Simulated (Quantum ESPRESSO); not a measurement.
## MnPd: two couplings from three orders, and a test

Aim: get Heisenberg couplings of MnPd from the energies of collinear orders, with pencil and paper, and test them on an order left out of the fit.

Main program and level: Quantum ESPRESSO 7.5; PBE; plane waves with GBRV 1.5 PBE potentials, no spin-orbit coupling.

### Step 1. The structure

The structure is tetragonal, space group P4/mmm (No. 123). Conventional cell: a = 2.877 Å, b = 2.877 Å, c = 3.585 Å, α = 90.00°, β = 90.00°, γ = 90.00°. Mn has 8 Pd at 2.71 Å and 4 Mn at 2.88 Å nearest. Nearest to Pd lie 8 Mn at 2.71 Å and 4 Pd at 2.88 Å. Farther neighbours are not listed.

The cell comes from the Crystallography Open Database.

### Step 2. The parallel order

All energies count from this run.

The input, pw.in:

```
&CONTROL
  calculation = 'scf'
  prefix = 'pwscf'
  outdir = './tmp'
  pseudo_dir = './pseudo'
  disk_io = 'nowf'
/
&SYSTEM
  ibrav = 0
  celldm(1) = 8
  nat = 2
  ntyp = 2
  ecutwfc = 40
  ecutrho = 280
  nbnd = 24
  occupations = 'smearing'
  smearing = 'fd'
  degauss = 0.00367493
  nspin = 2
  starting_magnetization(1) = 0.2333
  starting_magnetization(2) = 0
/
&ELECTRONS
  conv_thr = 4d-09
  electron_maxstep = 150
  mixing_beta = 0.3
/
ATOMIC_SPECIES
Mn     54.9380 mn_pbe_v1.5.uspp.F.UPF
Pd    106.4200 pd_pbe_v1.4.uspp.F.UPF
CELL_PARAMETERS alat
   0.6795927575685    0.0000000000000    0.0000000000000
   0.0000000000000    0.6795927575685    0.0000000000000
   0.0000000000000    0.0000000000000    0.8468335195979
ATOMIC_POSITIONS crystal
Mn      0.0000000000    0.0000000000    0.0000000000
Pd      0.5000000000    0.5000000000    0.5000000000
K_POINTS automatic
10 10 10 0 0 0
```

Launch:

```console
$ OMP_NUM_THREADS=1 mpirun -n 4 pw.x -nk 4 -in pw.in > pw.out
```

The program printed:

```text
Program PWSCF v.7.5 starts
     [... lines left out ...]
     number of atoms/cell      =            2
     [... lines left out ...]
     number of electrons       =        31.00
     number of Kohn-Sham states=           24
     kinetic-energy cutoff     =      40.0000  Ry
     charge density cutoff     =     280.0000  Ry
     scf convergence threshold =      4.0E-09
     [... lines left out ...]
     16 Sym. Ops., with inversion, found
     [... lines left out ...]
     number of k points=   126  Fermi-Dirac smearing, width (Ry)=  0.0037
     [... lines left out ...]
     iteration # 13     ecut=    40.00 Ry     beta= 0.30
     [... lines left out ...]
     Magnetic moment per site  (integrated on atomic sphere of radius R)
     atom   1 (R=0.264)  charge= 13.5416  magn=  3.8917
     atom   2 (R=0.264)  charge= 14.3940  magn=  0.3577
     [... lines left out ...]
     the Fermi energy is    16.8970 ev
!    total energy              =    -409.93763095 Ry
     estimated scf accuracy    <          1.6E-09 Ry
     smearing contrib. (-TS)   =      -0.00049259 Ry
     [... lines left out ...]
     total magnetization       =     4.35 Bohr mag/cell
     absolute magnetization    =     4.45 Bohr mag/cell
     convergence has been achieved in  13 iterations
   JOB DONE.
```

The job ended after 29 s (4 MPI ranks of Intel Xeon Platinum 8259CL at 2.50GHz (Skylake/Cascade Lake), shared host; peak memory 0.38 GiB).

Spin moment in the atom's sphere by atom:

```
atom  spin moment in the atom's sphere (μB)
 Mn1                                   3.89
 Pd2                                   0.36
```

This step gave:

| Item | Value |
| --- | --- |
| smearing term TS | 0.006702 eV |
| magnetization | 4.347 μB |
| absolute magnetization | 4.454 μB |
| final state | ferromagnetic |

### Step 3. The orders used for the fit

The other orders were run with the same settings, on meshes that hold the same points. Free energies are divided by the number of Mn atoms; q is in fractions of the reciprocal vectors of the first run's cell.

```
            order  atoms      mesh  free energy (eV)   eV per Mn  largest moment (μB)
              F +      2  10×10×10        -5577.4856  -5577.4856                 3.89
AF q=(0,1/2,0) +-      4   10×5×10       -11155.2124  -5577.6062                 3.86
AF q=(0,0,1/2) +-      4   10×10×5       -11154.9305  -5577.4652                 3.89
```

### Step 4. Counting neighbours

With E = −Σ J e_i·e_j over ordered pairs of unit vectors, turning a neighbour from parallel to opposed costs 2J a Mn atom. So an order lies 2 Σ n J over the parallel one, n being the opposed neighbours in each shell.

```
shell  distance (Å)  neighbours  opposed in AF q=(0,1/2,0) +-  opposed in AF q=(0,0,1/2) +-  opposed in AF q=(1/2,1/2,1/2) +-  opposed in AF q=(1/2,1/2,0) +-  opposed in AF q=(0,1/2,1/2) +-
   J1          2.88           4                             2                             0                                 4                               4                               2
   J2          3.58           2                             0                             2                                 2                               0                               2
   J3          4.07           4                             4                             0                                 0                               0                               4
```

Only J1 and J2 are kept.

### Step 5. Solving

```
2 × 2 × J1 = -120.6 meV    (AF q=(0,1/2,0) +-)
2 × 2 × J2 = +20.4 meV    (AF q=(0,0,1/2) +-)
J1 = -30.15 meV
J2 = +5.10 meV
```

### Step 6. The test

The couplings now give the orders that were left out:

```
2 × 4 × (-30.15) + 2 × 2 × (+5.10) = -220.8 meV    (AF q=(1/2,1/2,1/2) +-)
2 × 4 × (-30.15) = -241.2 meV    (AF q=(1/2,1/2,0) +-)
2 × 2 × (-30.15) + 2 × 2 × (+5.10) = -100.2 meV    (AF q=(0,1/2,1/2) +-)
```

The runs themselves:

```
                order  atoms     mesh  free energy (eV)   eV per Mn  largest moment (μB)  over the parallel order (meV)  foretold (meV)
AF q=(1/2,1/2,1/2) +-      4  5×10×10       -11155.3119  -5577.6560                 3.84                         -170.4          -220.8
  AF q=(1/2,1/2,0) +-      4  5×10×10       -11155.5116  -5577.7558                 3.86                         -270.2          -241.2
  AF q=(0,1/2,1/2) +-      4  10×5×10       -11154.9863  -5577.4931                 3.88                           -7.5          -100.2
```

### Step 7. Summary of results

```
J1 (Mn–Mn at 2.88 Å)                : -30.1 meV
J2 (Mn–Mn at 3.58 Å)                : 5.1 meV
largest miss on the orders left out : 93 meV
```

What this shows: The model misses the 3 orders left out by 93 meV at most, 34 % of the largest energy difference, so it fails: these couplings alone don't describe the crystal. The largest moment changes by 1.4 % between the orders. Shells that were dropped are folded into the couplings or show in the miss.

[Logs and program files are shortened in this print: banners, set-up blocks, solver, clock and traceback lines can be left out without a mark of their own.]

[Logs are printed without paths, hosts, clocks, repeated set-up lines and the standing remarks that a program may print on its own settings, such as how far it seeks lower states.]

[Hosts, paths, dates, database ids (printed as entryN), source tags and the programs' standing remarks are cut or masked in the printed files.]

[Where a cell is said to come from a database of computed structures, the database is the Materials Project.]
